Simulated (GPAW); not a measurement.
# BeTe: what the settings do to the optical spectrum, part 2 of 2

How far do the settings move the optical read-outs of BeTe? The cell comes from an older database entry, whose edges can differ from later determinations, mostly by under a per cent.

GPAW 26.7.0; DFT, RPBE, plane-wave PAW (GPAW data sets), scalar-relativistic, RPA, optical limit.

So far, electronic dielectric constant ε∞, mean over x, y and z (by symmetry where fewer were run): step 4 (dielectric function, RPA) 6.92.

The database entry behind the starting cell differs from later determinations by our own check (an axis about 1.5 % short against later determinations), so it need not match the best structure at ambient conditions.

## (8) Coarser mesh, 8×8×8

A change of the response mesh tests the sum over the zone.

This step: DFT, RPBE, plane-wave PAW (GPAW data sets), scalar-relativistic, bands at fixed density (GPAW 26.7.0).

nscf.py

```python
from ase.dft.bandgap import bandgap
from gpaw import GPAW, FermiDirac

calc = GPAW('gs.gpw').fixed_density(kpts={'size': (8, 8, 8), 'gamma': True}, nbands=33, convergence={'bands': 27},
                                    occupations=FermiDirac(0.001), txt='nscf.txt')
print('gap (eV)', bandgap(calc, output=None)[0])
print('direct gap (eV)', bandgap(calc, direct=True, output=None)[0])
print('top band over the Fermi level (eV)', min(calc.get_eigenvalues(kpt=k)[26] for k in range(len(calc.get_ibz_k_points()))) - calc.get_fermi_level())
calc.write('full.gpw', mode='all')
```

Started as:

```console
OMP_NUM_THREADS=1 python nscf.py
```

Numbers of over 12 decimals in the logs are rounded to 6 here.

What it wrote:

```text
Diagonalizing LCAO Hamiltonian
Converting LCAO to pw mode
convergence criteria:
- Maximum integral of absolute [eigenst]ate change: 4e-08 eV^2 / valence electron
maximum number of iterations: 150

SCF iterations
|iter     |      energy | eigst |  dens |
|iter:   1||             | +3.48 |       |
|iter:   2||             | +1.95 |       |
|iter:   3||             | +0.02 |       |
[...]
|iter:   8||             | -5.99 |       |
|iter:   9||             | -6.97 |       |
|iter:  10||             | -7.56c|       |
SCF steps: 10
  __  _  _
 | _ |_)|_||  |
 |__||  | ||/\| - 26.7.0

Versions:
  Python: 3.12.14
  ASE:    3.29.0
  Numpy:  2.5.5
  Scipy:  1.18.1
  Libxc:  7.0.0

Input parameters:
  mode=PW(ecut=400.0),
  convergence={'bands': 27},
  gpts=array([20, 20, 20]),
  kpts=MonkhorstPack(size=(8, 8, 8), gamma=True),
  maxiter=150,
  nbands=33,
  occupations=Occupations(name='fermi-dirac', width=0.001, fixmagmom=False),
  parallel={},
  xc=XC(name='RPBE')

--- standard output ---
gap (eV) 1.939781
direct gap (eV) 3.606394
top band over the Fermi level (eV) 27.471599
```

Elapsed: 11 s, on 1 thread of Arm Neoverse V2, shared host; peak memory 0.14 GiB.

Against step 3 (now k-mesh 8×8×8), the gap on the k-mesh stays at 1.94 eV.

## (9) Dielectric function on the coarser mesh, 8×8×8

The spectrum is a sum over the zone, so the mesh is the first thing to converge.

This step: DFT, RPBE, plane-wave PAW (GPAW data sets), scalar-relativistic, RPA, optical limit (GPAW 26.7.0).

df.py

```python
from gpaw.response.df import DielectricFunction

df = DielectricFunction('full.gpw', frequencies={'type': 'nonlinear', 'domega0': 0.03, 'omega2': 8},
                        ecut=50,
                        eta=0.1,
                        nbands=27,
                        txt='df.txt')
for direction in ['x']:
    df.get_dielectric_function(xc='RPA', direction=direction, filename=f'df_{direction}.csv')
```

Started as:

```console
OMP_NUM_THREADS=1 python df.py
```

What it wrote:

```text
Using integrator: PointIntegrator
NonLinearFrequencyDescriptor(from 0.000 to 48.339 eV, 461 points)
Nonperiodic BCs:  [False False False]
Using integrator: PointIntegrator
NonLinearFrequencyDescriptor(from 0.000 to 48.339 eV, 461 points)
Nonperiodic BCs:  [False False False]

Calculating chi0 body with:
    Ground state adapter containing:
    Number of spins: 1
    Number of kpoints: 512
    Number of irreducible kpoints: 29
    Number of completely occupied states: 4
    Number of partially occupied states: 4

    Linear response parametrization:
    q_c: [0.0, 0.0, 0.0]
[...]
Calculating chi0 optical extensions with:
    Ground state adapter containing:
    Number of spins: 1
    Number of kpoints: 512
    Number of irreducible kpoints: 29
    Number of completely occupied states: 4
    Number of partially occupied states: 4

    Linear response parametrization:
    Number of frequency points: 461
    Planewave cutoff: 50.0
    Number of bands: 27
    Number of planewaves: 27
    Broadening (eta): 0.1
Integrating chi0 head and wings.

Symmetries of q_c:
    Direct symmetries (Uq -> q): 24
    Indirect symmetries (TUq -> q): 24
In total 48 allowed symmetries.

29 groups of equivalent kpoints. 94.3359375% reduction.

Integral kind: spectral function wings
```

Elapsed: 2.2 s, on 1 thread; peak memory 0.18 GiB.

Read-outs, printed or worked out from the files:

* electronic dielectric constant ε∞, mean over x, y and z (by symmetry where fewer were run): 7.040

The sum runs over mesh points 0.25 Å⁻¹ apart with no interpolation, so peaks are partly noise of the mesh and static values carry its error.

The Im ε has structure finer than the step of the table below, so its rows give means over 0.5 eV, whole bins alone (the curve runs from 0 to 15.0 eV). Peaks (eV: height): base run 5.17: 22.8, 5.51: 23.2; dielectric function on the coarser mesh, 8×8×8 5.17: 31.8, 5.82: 11.2, 6.71: 14.0.

The runs together. The Im ε by photon energy; means over each step:

| photon energy (eV) | base run | dielectric function on the coarser mesh, 8×8×8 |
| --- | --- | --- |
| 0.5 | 0.0199 | 0.0210 |
| 1.0 | 0.0424 | 0.0447 |
| 1.5 | 0.0709 | 0.0751 |
| 2.0 | 0.112 | 0.119 |
| 2.5 | 0.180 | 0.195 |
| 3.0 | 0.326 | 0.370 |
| 3.5 | 1.14 | 1.40 |
| 4.0 | 4.80 | 5.83 |
| 4.5 | 9.78 | 11.6 |
| 5.0 | 18.2 | 21.2 |
| 5.5 | 18.8 | 10.9 |
| 6.0 | 10.7 | 9.09 |
| 6.5 | 10.1 | 12.4 |
| 7.0 | 6.56 | 10.5 |
| 7.5 | 4.14 | 4.62 |
| 8.0 | 4.04 | 2.32 |
| 8.5 | 3.17 | 1.63 |
| 9.0 | 2.31 | 2.40 |
| 9.5 | 2.19 | 2.58 |
| 10.0 | 1.92 | 2.36 |
| 10.5 | 1.63 | 1.71 |
| 11.0 | 1.26 | 1.22 |
| 11.5 | 1.29 | 1.20 |
| 12.0 | 0.952 | 1.18 |
| 12.5 | 0.949 | 0.681 |
| 13.0 | 0.776 | 0.719 |
| 13.5 | 0.665 | 0.784 |
| 14.0 | 0.695 | 0.624 |
| 14.5 | 0.548 | 0.520 |

ε∞ goes from 6.92 to 7.04, in 24 % of the base run's time with the bands' step included (this step alone took 2.2 s, against 5.6 s).

## (10) Cost and result

Times include the step that made the bands; memory is that of the last step alone.

Times are for 1 thread of Arm Neoverse V2, shared host. The runs compared:

| no. | run | electronic dielectric constant ε∞, mean over x, y and z (by symmetry where fewer were run) | time | memory (GiB) |
| --- | --- | --- | --- | --- |
| 1 | dielectric function, RPA | 6.923 | 57 s | 0.19 |
| 2 | broadening, 0.5 eV | 6.877 | 57 s | 0.19 |
| 3 | long-range kernel, α = 0.8 with scissors of 1 eV | 8.563 | 57 s | 0.19 |
| 4 | local-field cutoff, 100 eV | 6.757 | 59 s | 0.44 |
| 5 | dielectric function on the coarser mesh, 8×8×8 (k not converged) | 7.040 | 13 s | 0.18 |

## (11) Outcome

```json
{"electronic dielectric constant ε∞, mean over x, y and z (by symmetry where fewer were run) (RPA)": "6.92", "main peak of Im epsilon, first axis": "5.53 eV"}
```

What this shows: ε∞ moves most in “long-range kernel, α = 0.8 with scissors of 1 eV” (+24 %), “local-field cutoff, 100 eV” (-2 %) and “dielectric function on the coarser mesh, 8×8×8” (+2 %). It changes by under 1 % in “broadening, 0.5 eV”. On the mesh the gap is 1.94 eV and the least direct gap 3.61 eV, so on this mesh the band edges lie at different points. Across the runs of step 10 the electronic dielectric constant ε∞, mean over x, y and z (by symmetry where fewer were run) runs from 6.76 (local-field cutoff, 100 eV) to 8.56 (long-range kernel, α = 0.8 with scissors of 1 eV), while the wall time spans a factor of 4.4. In the base spectrum excitons and phonon-assisted transitions are missing; RPBE gaps are as a rule too small, which pulls the onset down and ε∞ up. Long-range and bootstrap kernels model the attraction of electron and hole only roughly. Spin-orbit coupling is left out although heavy atoms are present. The sum runs over mesh points, so small or evenly spaced maxima can still be ripples of the mesh. Besides steps told in other documents, this task had 1 run with a known fault of program or setting; those not told in a step above aren't shown.

[Machine, clock and banner lines and Python warnings are left out of the logs.]

[Logs are printed without paths, hosts, clocks, repeated set-up lines and the standing remarks that a program may print on its own settings, such as how far it seeks lower states.]

[Hosts, paths, dates, database ids (printed as entryN), source tags and the programs' standing remarks are cut or masked in the printed files.]
